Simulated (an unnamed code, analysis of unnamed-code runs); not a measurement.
# Charge state −1 of Cd_Zn in Li2ZnCl4 (Fd-3m), part 2 of 2

How does the lattice of Li2ZnCl4 (Fd-3m) respond to Cd_Zn at charge −1, and which states lie at the filling edge? The model is a cell of 56 host atoms with 1 Zn taken out and 1 Cd put in.

unnamed code; plane-wave PAW DFT, PBEsol; relaxation and single points of a defect supercell at fixed charge in a uniform background.

So far: The structure; Relaxation, PBEsol.

**3. Single point**

Level of this step: plane-wave PAW DFT, PBEsol; single point of a charged defect supercell on the structure relaxed with PBEsol; PAW set soft_1 (unnamed code).

This run also reports how far each state near the gap is spread, and the spin density at the nuclei.

qm1_M1.point/input.yaml

```yaml
crystal:
  checkpoint: "../qm1_M1.relax_smeared.run"
  host: checkpoint
total_charge: -1
basis:
  ecutwfc: 420
  xc_grid: 2
hamiltonian:
  xc: pbesol
  pseudopotentials: { kind: paw, paw: { folder: soft_1 }, xc_functional: pbe }
kpoints:
  mp_grid: { grid: [1, 1, 1] }
magnetization:
  spin_polarized: true
  initial_magnetization: 1
  spin_locking: { lock_magnetization: hard }
scf:
  occupations: { method: fermi_dirac, width: 0.01 }
  max_iter: 80
output:
  forces: true
  eigenvalues: true
  charged_corrections:
    epsilon: 3.24
    static_epsilon: 8.04
    defect_position: [0.25, 0.25, 0.25]
  eigenstates: { localisation: true }
  populations: true
  efg: {}
  band_densities: [{ bands: [v1, v1] }, { bands: [c1, c1] }]
  write_density: true
  write_potential: true
  volumetric_format: npy
  elf: true
checkpoint:
  read: "../qm1_M1.relax_smeared.run"
  write: "../qm1_M1.point.run"
  compress: false
  write_wavefunctions: false
  write_every: 100000
```

Launch:

```console
$ dft run input.yaml --threads 4 --pin off --max-ram 7536MiB --backend cpu --events-out ev --progress --plain --runs-dir out
```

Numbers of over 12 decimals in the logs are rounded to 6 here.

Log:

```text
[...]
crystal.checkpoint: the structure is that of <dir>, a `relax` run, at its step 8: its result, under pbesol at a charge of -1 e; 56 atoms read, 0 with a starting moment; crystal.structure_sha256 for this input is
Cd: output.efg is read without spin–orbit coupling, which moves field gradients at and beside such atoms by some per cent and up to a factor of two; PAW files take it under magnetization.noncollinear and magnetization.spin_orbit
[...]
Crystal: 56 atoms, lattice volume = 1071.315 Å³
Basis set: ecut = 420 eV, 20863 PW (Γ), exchange–correlation on 144×144×144 points (8 copies of the dense FFT grid, shifted against one another)
Bands: 245, of which v1, the nominal top of the filled ones, is band 189 counted from 1 (188 counted from 0)
Symmetry: 1 space group operations
[...]
k-points: 1
[...]
Starting moments: Σ|m| = 1 μB on 56 of 56 sites; this step starts from the density that it was given
[...]
SCF iter   1: F=—  HF=-68422.981041 eV  |F-HF|=—  |Δ(HF+E_count)|=         —  Δρ=3.27e-7 (↑3.27e-7 ↓2.79e-7)  dr2=3.15e-9  dr2_m=2.06e-10  M=1.000 μB ∫|m|=1.071 μB  β_m=0.30  ethr=2.70e-12  ⟨swp⟩=3.0  Hψ=1193  notcnv=0
[...]
SCF iter   2: F=-68422.981041 eV  HF=-68422.981041 eV  |F-HF|=9.02e-10  |Δ(HF+E_count)|=  5.53e-10  Δρ=2.36e-7 (↑2.36e-7 ↓2.01e-7)  dr2=1.54e-9  dr2_m=1.18e-10  M=1.000 μB ∫|m|=1.071 μB  ethr=1.00e-12  ⟨swp⟩=6.0  Hψ=2141  notcnv=0
SCF 1 converged in 2 iterations: F = -68422.981041 eV  dr2 = 1.54e-9
[...]
SCF converged after 2 iterations
Magnetization: 1.0000 μB (189.0000 up, 188.0000 down)
Absolute magnetization: 1.0804 μB (∫|ρ↑−ρ↓|, with the PAW one-centre terms)
[...]
Per-site moments (μB) at R_I (Å): [(0.00200425, 0.987618), (0.00200383, 0.987639), (0.00200477, 0.987538), [... 53 left out ...]
Free energy (F): -68422.981041 eV
[...]
Internal energy: -68422.981041 eV  (E = F + TS)
E sigma→0 (E₀):  -68422.981041 eV
Entropy (-TS):   -0.000000 eV (-0.000 meV/atom)
Fermi energy:    6.279049 (↑ 6.355008, ↓ 4.356688) eV
[...]
--- Forces (eV/Å), atoms counted from 1 ---
  atom   1  Li    -0.00007027    -0.00005805    -0.00037759
  atom   2  Li    -0.00010599     0.00065520     0.00035094
  [... 18 atoms left out ...]
  atom  21  Cd    -0.00015406    -0.00016242     0.00000329
  [... 3 atoms left out ...]
  atom  25  Cl     0.00122624    -0.00112807    -0.00092463
  [... 3 atoms left out ...]
  atom  29  Cl    -0.00138802    -0.00187404    -0.00135277
  atom  30  Cl    -0.00140987    -0.00102665    -0.00147210
  [... 2 atoms left out ...]
  atom  33  Cl     0.00153362     0.00111546     0.00152707
  [... 8 atoms left out ...]
  atom  42  Cl     0.00132441    -0.00095318     0.00114493
  atom  43  Cl     0.00161578    -0.00155394     0.00139784
  [... 1 atom left out ...]
  atom  45  Cl     0.00149194     0.00147680    -0.00069761
  [... 3 atoms left out ...]
  atom  49  Cl    -0.00093451     0.00123416    -0.00144517
  [... 3 atoms left out ...]
  atom  53  Cl    -0.00067320    -0.00087882     0.00141475
  [... 3 atoms left out ...]
  max |Σ_I F_I| component: 5.34e-6 eV/Å
--- PAW observables at the nuclei: V_zz in 10²¹ V/m², potentials from the cell's mean, atoms counted from 1 ---
  [... 40 lines on atoms farther from the defect left out ...]
  atom  21  Cd V_zz =    +0.009371   η = 0.7246   by run symmetry: allowed
            electrostatic potential = -7701.370716 V   contact ρ = 1091746.730943 e/Å³   contact ρ_s (e/Å³): all electrons +41.905592, valence +41.690809
  [... 6 lines on atoms farther from the defect left out ...]
  atom  25  Cl V_zz =    +8.074448   η = 0.0001   by run symmetry: allowed
[...]
atom  29  Cl V_zz =   +12.239357   η = 0.0018   by run symmetry: allowed
[...]
atom  30  Cl V_zz =   +12.239220   η = 0.0019   by run symmetry: allowed
[...]
atom  33  Cl V_zz =    +8.075280   η = 0.0001   by run symmetry: allowed
[...]
atom  42  Cl V_zz =   +12.239447   η = 0.0016   by run symmetry: allowed
[...]
atom  43  Cl V_zz =   +12.239607   η = 0.0016   by run symmetry: allowed
[...]
atom  45  Cl V_zz =   +12.239903   η = 0.0017   by run symmetry: allowed
[...]
atom  49  Cl V_zz =    +8.072380   η = 0.0003   by run symmetry: allowed
[...]
atom  53  Cl V_zz =    +8.072853   η = 0.0002   by run symmetry: allowed
[...]
--- Charged-cell corrections in eV (Makov–Payne, q = -1.000 e, ε = 3.240 of the electrons, 8.040 with the ions) ---
[...]
E_corr1          = +0.616182  (monopole, q²α_M/2εL)
  F Makov-Payne    = n/a  (the rows are of the electrons' constant alone; dft place-levels tells what screens the charge)
[...]
--- Band table (eV) ---
[...]
--- Löwdin populations: 56 sites ---
  site symbol       q [e]    m [muB]
     0     Li      2.3611     0.0083
     1     Li      2.3611     0.0083
  [... 18 atoms left out ...]
    20     Cd     18.9244     0.3400
  [... 3 atoms left out ...]
    24     Cl      7.6129     0.0324
  [... 3 atoms left out ...]
    28     Cl      7.6004     0.0026
    29     Cl      7.6004     0.0026
  [... 2 atoms left out ...]
    32     Cl      7.6129     0.0324
  [... 8 atoms left out ...]
    41     Cl      7.6004     0.0026
    42     Cl      7.6004     0.0026
  [... 1 atom left out ...]
    44     Cl      7.6004     0.0026
  [... 3 atoms left out ...]
    48     Cl      7.6129     0.0324
  [... 3 atoms left out ...]
    52     Cl      7.6129     0.0324
  [... 3 atoms left out ...]
  spilling = 0.006727 (of n_electrons = 377.000000)
--- Band densities, each state counted as filled ---
  window                                       electrons  max residual (eV)  cut levels
  bands: [v1, v1]                    1.000000 + 1.000000             4.8e-6           0
  bands: [c1, c1]                    1.000000 + 1.000000             4.6e-6           0
```

Wall time 17 s (4 threads of Arm Neoverse V1, shared host); peak memory 1.7 GiB.

From eigenstates.tsv, first k-point; energies on the run's zero. The participation number counts the atoms that a state is spread over, of 56; bands count from 0.

| spin | band | energy (eV) | occupation | participation | largest share on | share |
| --- | --- | --- | --- | --- | --- | --- |
| down | 182 | 2.089 | 1.00 | 18.9 | Cl33 | 0.11 |
| down | 183 | 2.171 | 1.00 | 22.3 | Cl25 | 0.08 |
| down | 184 | 2.171 | 1.00 | 22.3 | Cl53 | 0.08 |
| down | 185 | 2.339 | 1.00 | 32.8 | Cl49 | 0.06 |
| down | 186 | 2.339 | 1.00 | 33.1 | Cl33 | 0.06 |
| down | 187 | 2.339 | 1.00 | 32.9 | Cl25 | 0.06 |
| down | 188 | 6.363 | 0.00 | 19.4 | Cd21 | 0.18 |
| down | 189 | 6.565 | 0.00 | 26.5 | Cd21 | 0.09 |
| down | 190 | 7.776 | 0.00 | 12.3 | Cd21 | 0.22 |
| down | 191 | 8.179 | 0.00 | 8.2 | Zn17 | 0.28 |
| down | 192 | 8.179 | 0.00 | 9.5 | Zn18 | 0.25 |
| up | 183 | 2.159 | 1.00 | 22.9 | Cl25 | 0.08 |
| up | 184 | 2.160 | 1.00 | 22.9 | Cl25 | 0.08 |
| up | 185 | 2.328 | 1.00 | 33.8 | Cl49 | 0.05 |
| up | 186 | 2.328 | 1.00 | 34.0 | Cl33 | 0.05 |
| up | 187 | 2.328 | 1.00 | 33.8 | Cl25 | 0.05 |
| up | 188 | 6.195 | 1.00 | 10.7 | Cd21 | 0.27 |
| up | 189 | 6.515 | 0.00 | 21.6 | Zn17 | 0.09 |
| up | 190 | 7.628 | 0.00 | 14.1 | Cd21 | 0.19 |
| up | 191 | 8.163 | 0.00 | 8.3 | Zn17 | 0.28 |
| up | 192 | 8.163 | 0.00 | 9.7 | Zn18 | 0.24 |
| up | 193 | 8.163 | 0.00 | 8.3 | Zn20 | 0.29 |

Under PBEsol at the zone centre alone, the highest filled state is spin up, spread over 11 of 56 atoms, and the lowest empty one, 0.17 eV above it, is spin down, spread over 19 of 56 atoms.

Löwdin populations of the atoms near the centre, and their excess over far atoms of the same element, which can also hold differences between inequivalent host sites (the log counts sites from 0):

```csv
atom,distance from the centre (Å),electrons,excess
Cd21,0.00,18.924,-
Cl25,2.55,7.613,0.009
Cl49,2.55,7.613,0.009
Cl53,2.55,7.613,0.009
Cl33,2.55,7.613,0.009
Cl29,4.24,7.600,-0.003
Cl45,4.24,7.600,-0.004
Cl42,4.24,7.600,-0.004
```

The largest moments in the atoms' spheres: Cd21 0.12, Cl25 0.03, Cl33 0.03, Cl53 0.03, Cl49 0.03, Zn23 0.02 μB.

Isotropic hyperfine couplings from the contact spin densities (Fermi contact term with core polarisation, no dipolar part), the largest:

| atom | isotope | distance from the centre (Å) | contact spin density (e/Å³) | A (MHz) |
| --- | --- | --- | --- | --- |
| Cd21 | 111Cd | 0.00 | 41.9 | -5912.3 |
| Zn23 | 67Zn | 7.23 | 4.71 | 195.6 |
| Zn24 | 67Zn | 7.23 | 4.71 | 195.5 |
| Zn22 | 67Zn | 7.23 | 4.71 | 195.5 |
| Cl25 | 35Cl | 2.55 | 1.53 | 99.2 |
| Cl33 | 35Cl | 2.55 | 1.53 | 99.1 |
| Cl53 | 35Cl | 2.55 | 1.53 | 99.1 |
| Cl49 | 35Cl | 2.55 | 1.53 | 99.1 |
| Cl27 | 35Cl | 5.56 | 0.675 | 43.9 |
| Cl26 | 35Cl | 5.56 | 0.675 | 43.8 |

Spin density in the ac plane at fractional y = 0.250, through the centre, with atoms of Cd and Zn within 0.45 Å of it.

Ten even steps from '_' (-0.001 e/Å³) to '@' (0.052 e/Å³), each cell a mean:
```
__________________________________________________________
__________________________________________________________
__________________________________________________________
________________________________________........__________
______________________________________....____....________
______________________________________..________..________
______________________________________..________..________
________________________________________........__________
__________________________________________________________
__________________________________________________________
__________________________________________________________
__________________________________________________________
__________________________________________________________
______________..__________________________________________
__________..::::::..______________________________________
________::--======--::____________________________________
______..--==..__..==--::__________________________________
____..::==::..@@::::==::..________________________________
______::==--__--__::==::..________________________________
______..--==--::--==--..__________________________________
________..::--==--::..____________________________________
____________........______________________________________
__________________________________________________________
__________________________________________________________
```
Columns run along a (10.2 Å), rows up along c (10.2 Å). Atoms in or near the plane, at fractional coordinates: Cd at (0.25, 0.25), Zn at (0.75, 0.75).

Valence density in the ac plane at fractional y = 0.250, through the centre, with atoms of Cd and Zn within 0.45 Å of it. It is the smooth field of the valence electrons, not physical close to the nuclei.

Values in e/Å³, 13 rows by 16 columns, each cell a mean:
```
 0  0  0  0  0  0  0  0  0  0  0  0  0  0  0  0
 0  0  0  0  0  0  0  0  0  0  0  0  0  0  0  0
 0  0  0  0  0  0  0  0  0  0  0  3  6  0  0  0
 0  0  0  0  0  0  0  0  0  0  0  7 13  1  0  0
 0  0  0  0  0  0  0  0  0  0  0  0  0  0  0  0
 0  0  0  0  0  0  0  0  0  0  0  0  0  0  0  0
 0  0  0  0  0  0  0  0  0  0  0  0  0  0  0  0
 0  0  0  0  0  0  0  0  0  0  0  0  0  0  0  0
 0  0  0  1  2  0  0  0  0  0  0  0  0  0  0  0
 0  0  1 11 16  2  0  0  0  0  0  0  0  0  0  0
 0  0  0  3  4  1  0  0  0  0  0  0  0  0  0  0
 0  0  0  0  0  0  0  0  0  0  0  0  0  0  0  0
 0  0  0  0  0  0  0  0  0  0  0  0  0  0  0  0
```
Columns run along a (10.2 Å), rows up along c (10.2 Å). Atoms in or near the plane, at fractional coordinates: Cd at (0.25, 0.25), Zn at (0.75, 0.75).

Electrostatic potential energy in the ac plane at fractional y = 0.250, through the centre, with atoms of Cd and Zn within 0.45 Å of it. With pseudopotentials it is smooth inside the atoms' cores, unlike the true potential.

Values in eV, 13 rows by 16 columns, each cell a mean:
```
  9   8   8   9   9   8   8   9   9   9   9   9   9   9   9   9
  9   7   6   7   8   6   6   8   9   8   7   5   5   7   8   9
  9   8   7   8   8   7   7   9   9   8   2 -17 -20  -4   7   9
  9   8   7   8   8   8   8   9   9   8   0 -20 -21  -8   7   9
  9   7   6   7   8   6   6   8   9   8   6   1  -1   5   8   9
  9   8   7   8   8   8   7   9   9   9   9   9   9   9   9   9
  9   9   9   9   9   9   9   9   9   9   9   9   9   9   9   9
  9   9   8   8   8   8   9   9   9   7   7   8   8   7   7   8
  9   8   4  -7 -10   1   8   9   9   7   6   7   8   6   6   8
  9   8  -4 -21 -21 -11   6   9   9   8   8   8   8   8   8   9
  9   8   2 -13 -16  -3   7   9   9   7   7   8   8   7   7   8
  9   9   8   6   6   8   9   9   9   7   6   8   8   6   6   8
  9   9   9   9   9   9   9   9   9   9   8   9   9   8   8   9
```
Columns run along a (10.2 Å; values clipped at the 3rd and 97th percentile), rows up along c (10.2 Å). Atoms in or near the plane, at fractional coordinates: Cd at (0.25, 0.25), Zn at (0.75, 0.75).

From the caveats of place-levels on the PBEsol run of this state at the zone centre alone, each cut to its opening words:

- charge −1 (1 μB): it parts from the run at its places by a charge that spreads by about 2.4 Å along one vector (1.8 Å or more is wide), by its potential at epsilon 3.24, taken [...]
- charge −1 (1 μB): its only k-point is the zone centre, where a defect's energies can be off by tenths of an eV or more
- charge −1 (1 μB): its alignment with the host at atomic sites is doubtful: the mean over the far sites moves by +0.0644 eV from their farther parts to their nearer, more than [...]
- charge −1 (1 μB): flagged: stability check not made

**4. Outcome**

```json
{
  "charge": "−1",
  "total moment": "1.00 μB, locked in the input",
  "energy gained in the first finished relaxation of this state as set up": "1.16 eV, from the randomly displaced start",
  "largest displacement from the ideal sites": "0.28 Å",
  "neighbours of Cd21": "Cl 2.55, Cl 2.55, Cl 2.55, Cl 2.55, Cl 4.24, Cl 4.24, Cl 4.24, Cl 4.24, Cl 4.24, Cl 4.24, Cl 4.25, Cl 4.25, Cl 4.25, Cl 4.25 Å",
  "move of Cd21 off its site": "0.00 Å",
  "highest filled state at the first k-point": "spin up, spread over 11 of 56 atoms",
  "lowest empty state at the first k-point": "0.17 eV above it, spin down, spread over 19 of 56 atoms"
}
```

At charge −1 the cell relaxes by 1.16 eV from its start (a figure that depends in part on that start) in its first finished relaxation; after the last one (PBEsol) atoms stand up to 0.28 Å from the ideal sites; at the first k-point the highest filled state is spread over 11 of 56 atoms and the lowest empty one lies 0.17 eV above it. place-levels (PBEsol) holds charge −1 at 1 μB. The energy fell by 1.164 eV from the randomly displaced start; against the sites as typed, Cl25 ends farthest off, by 0.28 Å. Against a neutral run at the same places, place-levels reads the difference in charge as wide (2.35 Å where it is widest against the cell, wide from 1.77 Å); the carrier so read can be that of either run. Under PBEsol the spin or a carrier reads as spread out; as far as it is, those hyperfine couplings shrink as the cell grows and aren't those of a centre alone. What this leaves open: sampling at the zone centre alone can move energies of charged and open-shell states by tenths of an eV or more in cells of this size; PBEsol makes the gap too small and tends to spread out bound carriers; spin–orbit coupling, which can matter with heavy atoms, is left out.

[Logs are printed without paths, hosts, clocks, repeated set-up lines and the standing remarks that a program may print on its own settings, such as how far it seeks lower states.]

[Hosts, paths, dates, database ids (printed as entryN), source tags and the programs' standing remarks are cut or masked in the printed files.]

[A defect's name tells the site on which it was built; relaxed atoms can leave that site.]

[For some hosts the program warned that the k-mesh of the response run may be too coarse for force constants and the static dielectric constant; such warnings are not shown here.]
